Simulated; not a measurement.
# Amorphous SiO1.8 (140 atoms): cost and accuracy of settings

One fixed geometry of amorphous SiO1.8 (140 atoms) is solved on a ladder of settings. A setting counts as converged where the r.m.s. difference of forces stays under 1 % of the r.m.s. force.

Program: an electronic-structure code. Level of theory: Kohn-Sham DFT, PBE, PAW (set soft_2), plane waves. Results are calculated unless marked as measured.

Report form: the programs' logs are mostly left out.

### 1. The starting structure

The cell holds 140 atoms: 50 Si and 90 O. Cell: a = 13.095 Å, b = 13.095 Å, c = 13.095 Å, α = 90.0°, β = 90.0°, γ = 90.0°. 140 atoms (50 Si, 90 O) placed at random at 2.1 g/cm³, melted at 5000 K for 10 ps at fixed volume with the Tersoff Si-O potential (Munetoh et al., Comput. Mater. Sci. 39, 334 (2007)). Quenched from 3800 K to 300 K at 100 K/ps and fixed volume, annealed at 2000 K for 20 ps, held 5 ps.

Before any run, some limits are plain. The quench rate of 100 K/ps is orders of magnitude faster than experiment, which tends to freeze in extra defects. The starting topology of bonds comes from the classical model, and needn't be the one that DFT or experiment would give. Only the Γ point is sampled in the main run, in a cell whose shortest periodic width is 13 Å.

### 2. Plane-wave single point

This run is the reference for what follows, at a cutoff of 420 eV.

Contents of input.yaml:

```yaml
crystal:
  lattice:
    - [13.0955, 0.0, 0.0]
    - [0.0, 13.0955, 0.0]
    - [0.0, 0.0, 13.0955]
  atoms:
    - { symbol: Si, position: [0.99887, 0.79146, 0.74543] }
    - { symbol: Si, position: [0.12739, 0.83423, 0.97283] }
    - { symbol: Si, position: [0.42231, 0.40978, 0.40101] }
    - { symbol: Si, position: [0.11593, 0.38853, 0.46769] }
    - { symbol: Si, position: [0.60551, 0.86112, 0.87208] }
    - { symbol: Si, position: [0.0045, 0.93683, 0.3987] }
    - { symbol: Si, position: [0.29747, 0.71576, 0.84245] }
    - { symbol: Si, position: [0.38289, 0.04269, 0.5383] }
    - { symbol: Si, position: [0.39166, 0.7503, 0.207] }
    - { symbol: Si, position: [0.86172, 0.52148, 0.24258] }
    - { symbol: Si, position: [0.52788, 0.419, 0.16983] }
    - { symbol: Si, position: [0.60782, 0.19343, 0.19334] }
    - { symbol: Si, position: [0.00997, 0.16414, 0.44266] }
    - { symbol: Si, position: [0.575, 0.97968, 0.06918] }
    - { symbol: Si, position: [0.1058, 0.60822, 0.46157] }
    - { symbol: Si, position: [0.41102, 0.96772, 0.31608] }
    - { symbol: Si, position: [0.21771, 0.16305, 0.66179] }
    - { symbol: Si, position: [0.27202, 0.55027, 0.90396] }
    - { symbol: Si, position: [0.45056, 0.46196, 0.76652] }
    - { symbol: Si, position: [0.95812, 0.70657, 0.09507] }
    - { symbol: Si, position: [0.1949, 0.64788, 0.11785] }
    - { symbol: Si, position: [0.55488, 0.22553, 0.50117] }
    - { symbol: Si, position: [0.78332, 0.8584, 0.14557] }
    - { symbol: Si, position: [0.48317, 0.78241, 0.98443] }
    - { symbol: Si, position: [0.74008, 0.71269, 0.33537] }
    - { symbol: Si, position: [0.17113, 0.62162, 0.68817] }
    - { symbol: Si, position: [0.06481, 0.41645, 0.85378] }
    - { symbol: Si, position: [0.52221, 0.60201, 0.32039] }
    - { symbol: Si, position: [0.77241, 0.13632, 0.49993] }
    - { symbol: Si, position: [0.48838, 0.53795, 0.97646] }
    - { symbol: Si, position: [0.07316, 0.2639, 0.22753] }
    - { symbol: Si, position: [0.23639, 0.8983, 0.43658] }
    [... 102 atom lines left out ...]
    - { symbol: O, position: [0.93553, 0.76886, 0.63477] }
    - { symbol: O, position: [0.56669, 0.88214, 0.75546] }
    - { symbol: O, position: [0.77786, 0.103, 0.6193] }
    - { symbol: O, position: [0.8819, 0.17136, 0.4504] }
    - { symbol: O, position: [0.07809, 0.689, 0.74138] }
    - { symbol: O, position: [0.59547, 0.96463, 0.94492] }
kpoints:
  mp_grid: { grid: [1, 1, 1] }
hamiltonian:
  xc: pbe
scf:
  occupations: { method: gaussian, width: 0.05 }
output:
  forces: true
  stress: true
  populations: true
  dos:
    method: { smearing: { sigma: 0.08 } }
    de: 0.1
    projected: { site_lists: { O: [O], Si: [Si] } }
  eigenvalues: true
  write_density: true
  write_potential: true
  volumetric_format: npy
  elf: true
```

Started as:

```
$ dft run input.yaml --threads 8 --pin off --max-ram 15872MiB --backend cpu --events-out ev --progress --plain --runs-dir out
```

Elapsed: 21 s, on 8 threads of Intel Xeon Platinum 8488C (Sapphire Rapids), shared host; peak memory 3.2 GiB.

The program notes that the exchange-correlation potential is rough where the density is thin.

Read from the output:

| Quantity | Value |
| --- | --- |
| free energy | -82919.8820 eV |
| free energy per atom | -592.2849 eV/atom |
| SCF cycles | 20 |
| pressure | 1.557 GPa |
| r.m.s. force component | 1.824 eV/Å |
| longest force | 7.851 eV/Å |
| Fermi energy | 5.015 eV |
| levels partly filled by over 2 per cent | 2 |
| spilling of the projection | 0.0144 |

The r.m.s. force component of 1.8 eV/Å and the pressure of 1.6 GPa set the scale for the differences below.

### 3. Support functions high

With localised support functions most steps grow linearly with size, though the diagonalisation grows faster unless the density matrix is cut; this run measures error and cost at this size.

This step: Kohn-Sham DFT, PBE, PAW (set soft_2), localised support functions (high).

input.yaml, the sections that differ from step 2:

```yaml
scf:
  occupations: { method: gaussian, width: 0.05 }
  eigensolver: { kind: { support_functions: { accuracy: high } } }
  max_iter: 150
output:
  forces: true
  stress: true
  populations: true
  dos:
    method: { smearing: { sigma: 0.1 } }
    de: 0.1
    projected: { site_lists: { O: [O], Si: [Si] } }
  eigenvalues: true
# crystal, kpoints, hamiltonian: as in step 2
```

It took 2.4 s on 8 threads; peak memory 0.8 GiB.

The run ended with an error.

The program's message: “Error: memory limit exceeded: the `scf loop` phase needs 16.62 GiB against the run's memory maximum of 15.50 GiB; largest carriers: support functions 11.84 GiB, kept support functions 2.10 GiB, densit …”

The refusal is over memory: the job needs 16.62 GiB where 15.50 GiB were allowed.

### 4. Support functions high

After the refusal for memory the run is tried again with basis.xc_grid typed, in the hope of saving memory. Against the reference, the basis becomes support functions and the exchange-correlation grid changes.

Changes to input.yaml since step 3:

```diff
@@ -24 +24,3 @@
   eigenvalues: true
+basis:
+  xc_grid: 1
```

Elapsed: 2.4 s, on 8 threads; peak memory 0.8 GiB.

The run ended with an error.

The program's message: “Error: memory limit exceeded: the `scf loop` phase needs 16.55 GiB against the run's memory maximum of 15.50 GiB; largest carriers: support functions 11.84 GiB, kept support functions 2.10 GiB, densit …”

The refusal is over memory: the job needs 16.55 GiB where 15.50 GiB were allowed.

### 5. Functional LDA

LDA has no gradient correction and tends to overbind.

This step: Kohn-Sham DFT, LDA, PAW (set soft_2), plane waves.

input.yaml, the sections that differ from step 4:

```yaml
hamiltonian:
  xc: lda
scf:
  occupations: { method: gaussian, width: 0.05 }
# crystal, kpoints, output: as in step 4
# basis: removed
```

It took 20 s on 8 threads; peak memory 3 GiB; 2.4 min of CPU time.

Forces differ from the reference by 177 meV/Å r.m.s., 9.7 % of their size; the pressure by -5.6 GPa.

### 6. Functional RPBE

This functional strengthens the gradient correction of exchange, which tends to weaken binding against PBE.

This step: Kohn-Sham DFT, RPBE, PAW (set soft_2), plane waves.

Changes to input.yaml since step 5:

```diff
@@ -10,3 +10,3 @@
 hamiltonian:
-  xc: lda
+  xc: rpbe
 scf:
@@ -18,3 +18,3 @@
   dos:
-    method: { smearing: { sigma: 0.1 } }
+    method: { smearing: { sigma: 0.15 } }
     de: 0.1
```

It took 21 s on 8 threads; peak memory 3.2 GiB.

Forces differ from the reference by 74 meV/Å r.m.s., 4.1 % of their size; the pressure by +2.4 GPa.

### 7. K-mesh 2×2×2

A denser mesh tests the sampling of the Brillouin zone.

This step: Kohn-Sham DFT, PBE, PAW (set soft_2), plane waves.

input.yaml, the sections that differ from step 6:

```yaml
kpoints:
  mp_grid: { grid: [2, 2, 2] }
hamiltonian:
  xc: pbe
output:
  forces: true
  stress: true
  populations: intrinsic
  dos:
    method: { smearing: { sigma: 0.1 } }
    de: 0.1
    projected: { site_lists: { O: [O], Si: [Si] } }
  eigenvalues: true
# crystal, scf: as in step 6
```

Run time: 3.4 min. Hardware: 8 threads; peak memory 12 GiB; 26 min of CPU time.

The program notes that it cut back its work space to fit the memory limit.

Forces differ from the reference by 44 meV/Å r.m.s., 2.4 % of their size, over a tolerance of 1 %; the energy by -1.1 meV/atom. It took 3.4 min and 26 cycles; the reference's time can't be set against it, since the two runs asked for unlike analyses. This is the tighter run, so the reference isn't converged in this setting (nor is this run shown to be).

### 8. Another try, on a changed input

The input is spoilt on purpose; the run shows how that looks.

input.yaml, the sections that differ from step 7:

```yaml
kpoints:
  mp_grid: { grid: [1, 1, 1] }
scf:
  occupations: { method: gaussian, width: 0.05 }
  max_iter: 60
output:
  forces: true
basis:
  ecutwfc: "20 eV"
# crystal, hamiltonian: as in step 7
```

The job ended after 1.4 s (8 threads; peak memory 0.44 GiB).

The program notes that the cutoff lies under the one recommended for these potentials and the forces don't sum to zero within tolerance.

The run converged on the changed input; its numbers don't describe the system as set up.

The fault in the input: a cutoff far too low (basis.ecutwfc = "20 eV"). The fix is to take out basis.ecutwfc.

How far it lies from the reference, the plane-wave single point:

| Quantity | Value |
| --- | --- |
| r.m.s. difference of force components | 58830 meV/Å |
| longest difference of force vectors | 205500 meV/Å |
| force difference over r.m.s. force | 3226 % |

Runs without a result: support functions high (refused); support functions high (refused).

### 9. Cost against change

Differences are against the plane-wave reference (Kohn-Sham DFT, PBE, PAW (set soft_2), plane waves), whose r.m.s. force component is 1.82 eV/Å. Energies are set beside the reference only for runs with its functional, potentials and electron count. Times are for 8 threads of Intel Xeon Platinum 8488C (Sapphire Rapids), shared host. The reference's time includes ELF and grids, which some other runs skip.

```csv
run,"Δ force, r.m.s. (meV/Å)",share of r.m.s. force (%),Δ energy (meV/atom),Δ pressure (GPa),cycles,time,host memory (GiB)
reference,-,-,-,-,20,21 s,3.2
functional LDA,177,9.70,-,-5.58,18,20 s,3.0
functional RPBE,74.1,4.06,-,2.43,21,21 s,3.2
k-mesh 2×2×2,43.9,2.41,-1.07,-0.0089,26,3.4 min,12
```

### 10. The reference in detail

The comparisons rest on this run, so its electronic structure is set out here.

Neighbours are counted within 2.16 Å (O-Si), 2.51 Å (Si-Si).

Length of the force by element and coordination:

```csv
element,coordination,atoms,mean length of the force (eV/Å),spread,least,most
O,all,90,2.34,1.61,0.352,7.85
O,2,80,2.34,1.67,0.352,7.85
O,3,10,2.30,0.956,0.561,3.39
Si,all,50,3.44,1.26,1.08,6.65
Si,3,9,3.04,1.02,1.44,5.29
Si,4,36,3.49,1.21,1.08,5.69
Si,5,5,3.79,1.75,2.00,6.65
```

Löwdin charges by element and coordination (they lack the spilled electrons, 0.076 e an atom on average):

```csv
element,coordination,atoms,mean charge (e),spread,least,most
O,all,90,-0.755,0.0269,-0.833,-0.696
O,2,80,-0.760,0.0241,-0.833,-0.708
O,3,10,-0.717,0.0132,-0.734,-0.696
Si,all,50,1.57,0.189,1.03,1.77
Si,3,9,1.36,0.129,1.12,1.52
Si,4,36,1.62,0.163,1.03,1.77
Si,5,5,1.61,0.176,1.27,1.75
```

States in the cell by windows of 1 eV, zero at the Fermi level; the larger projections on atomic orbitals stand beside the total:

```csv
from (eV),to (eV),total,O p,Si p,Si s,O s
-18,-17,3.9,0.1,0.4,0.1,3.1
-17,-15,0.0,0.0,0.0,0.0,0.0
-15,-14,3.6,2.4,0.2,0.9,0.1
-14,-13,17.8,11.8,1.1,4.2,0.6
-13,-12,24.0,15.9,1.7,5.4,0.8
-12,-11,31.1,21.8,3.4,4.7,1.0
-11,-10,41.2,30.7,6.5,2.7,0.8
-10,-9,46.7,36.2,8.3,1.1,0.6
-9,-8,44.2,35.0,7.3,0.6,0.8
-8,-7,56.4,47.3,6.1,0.4,1.6
-7,-6,86.3,76.8,5.6,0.4,1.9
-6,-5,85.5,79.1,3.4,0.3,1.2
-5,-4,52.8,48.7,2.2,0.5,0.6
-4,-3,31.8,28.7,1.5,0.6,0.5
-3,-2,14.6,12.6,0.9,0.5,0.3
-2,-1,8.2,5.9,0.6,1.1,0.4
-1,0,14.6,4.7,2.6,4.7,1.7
0,1,23.2,4.3,10.7,4.8,2.0
1,2,23.4,3.5,10.1,5.3,2.6
2,3,34.6,4.6,15.8,6.1,3.6
3,4,48.1,6.1,22.9,5.8,4.0
4,5,54.4,6.6,24.0,5.6,3.5
```

The curve was stored every 0.100 eV, coarse against its broadening of 0.08 eV, so these counts are rough.

Between -26 and -18 eV lie 174 more states.

The levels nearest the highest filled one (over half full), pooled over k-points and spins:

```csv
level less the highest filled one (eV),occupation
-0.595,2
-0.402,2
-0.284,2
-0.101,2
-0.0098,1.97
0,1.93
0.122,0.103
0.234,0
0.269,0
0.320,0
0.381,0
0.470,0
```

Electrostatic potential energy in the ac plane at fractional y = 0.407, with atoms of Si and O within 0.2 Å of it. With pseudopotentials it is smooth inside the atoms' cores, unlike the true potential.

Ten even steps from '0' (-47 eV) to '9' (10 eV), each cell a mean:
```
9999999999999999999999999999999999999
8777899999999999999999999999999999999
6211589999999999999999999999999999998
4000278999999998888999999999999999998
5423689999999987667534899999999999854
4888899888887566446312788998889877521
8999998754562015667877888873136511456
9999987300044248888999888873246300268
9999987400158999999999999999998744689
9999998534688999999999999999999731389
9988885103899999999999999999999720279
8864235225999999999999999999999976788
8740004789999986678999999999999988788
8863126899999720037899999999999998888
9987325899998610016899999999999999999
9996103788975553368899999999999999999
9999756545620158888999999999999999999
9999985202653489988888999999999999999
9999987545789999875346899999952379999
9999999888899999850002689999830169999
9999999999999999862013789999987899999
9999999999999999986567899999999999999
9999999999999999985479999999999999999
9999999999999999998899999999999999999
```
Columns run along a (13.1 Å; values clipped at the 3rd and 97th percentile), rows up along c (13.1 Å). Atoms in or near the plane, at fractional coordinates: Si at (0.42, 0.40), Si at (0.53, 0.17), Si at (0.06, 0.85), Si at (0.25, 0.66), O at (0.21, 0.55), O at (0.14, 0.35), O at (0.34, 0.30), O at (0.76, 0.70), O at (0.90, 0.57), O at (0.36, 0.71), O at (0.82, 0.19).

(Continued in part 2 of 2.)

[Logs are printed without paths, hosts, clocks, repeated set-up lines and the standing remarks that a program may print on its own settings, such as how far it seeks lower states.]

[Hosts, paths, dates, database ids (printed as entryN), source tags and the programs' standing remarks are cut or masked in the printed files.]
